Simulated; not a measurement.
# BP (F-43m): gap on mesh against volume, fitted and tested on a withheld row

System: BP (F-43m), 1 B and 1 P in the cell. From the study “BP (F-43m): zone-centre modes under pressure”.

Method: DFT PBE, scalar-relativistic, plane waves, PAW; PAW set soft_1. Settings shared by all rows: cutoff 420 eV. Only the zone centre was solved, so an instability at another wavevector cannot show here.

Each row is one cell with its response, relaxed at fixed volume as far as symmetry leaves anything free; energies are extrapolated to zero smearing, and E0 is that at rest; shape and atoms are relaxed in each cell where symmetry leaves them free.

Computed values, one withheld:

```
volume (Å³/atom)  gap on mesh (eV)
          10.585            1.0913
           10.82            1.1251
          11.055            1.1575
           11.29            1.1893
          11.525            1.2196
          11.643            1.2344
          11.761            1.2489
          11.996                 ?
          12.231            1.3043
          12.466            1.3303
```

What gap on mesh should the row at volume = 11.996 Å³/atom hold? Fit a suitable law to the other rows.

**Law.** While the same band edges bound the gap, it moves smoothly with the deformation; a parabola in u = ln(V/11.643) holds the slope and its change. In symbols, E_g = c0 + c1 u + c2 u², with gap on mesh in eV.

**Fit.** Least squares on 9 rows gives c0 = 1.23434, c1 = 1.44678 and c2 = -0.587804.

```csv
volume (Å³/atom),u,computed,fit,computed − fit
10.585,-0.095267,1.0913,1.09117,0.00013
10.82,-0.073309,1.1251,1.12512,-0.00002
11.055,-0.051822,1.1575,1.15779,-0.00029
11.29,-0.030788,1.1893,1.18924,0.00006
11.525,-0.010187,1.2196,1.21954,0.00006
11.643,0,1.2344,1.23434,0.00006
11.761,0.010084,1.2489,1.24887,0.00003
12.231,0.049269,1.3043,1.30419,0.00011
12.466,0.0683,1.3303,1.33041,-0.00011
```

The slope at u = 0 is 1.45 eV per unit of ln V, the volume deformation potential of the gap.

**Prediction.** At volume = 11.996 Å³/atom, u = 0.029868, so the law predicts 1.27703 eV. The computed value is 1.2770 eV, within one unit of its last digit of the prediction. The row lies between fitted rows, so this is an interpolation. The miss is of the size of the rounding of the printed values.

Wall times in the study that this comes from, which may hold more runs than are used here (PBE, BP, 2 atoms, cutoff 420 eV), all on 4 threads of AMD EPYC 7B13 (Zen 3), shared host:

| run | k-mesh | runs | wall time |
| --- | --- | --- | --- |
| cell relaxation | 10×10×10 | 1 | 1.5 s |
| cell relaxation | 12×12×12 | 1 | 1.1 s |
| DFPT phonons and Raman tensors | 12×12×12 | 1 | 25 s |
| SCF | 12×12×12 | 9 | 0.49 to 0.55 s each |
| DFPT phonons | 12×12×12 | 9 | 8.4 to 9 s each |

[Logs are printed without paths, hosts, clocks, repeated set-up lines and the standing remarks that a program may print on its own settings, such as how far it seeks lower states.]

[Hosts, paths, dates, database ids (printed as entryN), source tags and the programs' standing remarks are cut or masked in the printed files.]
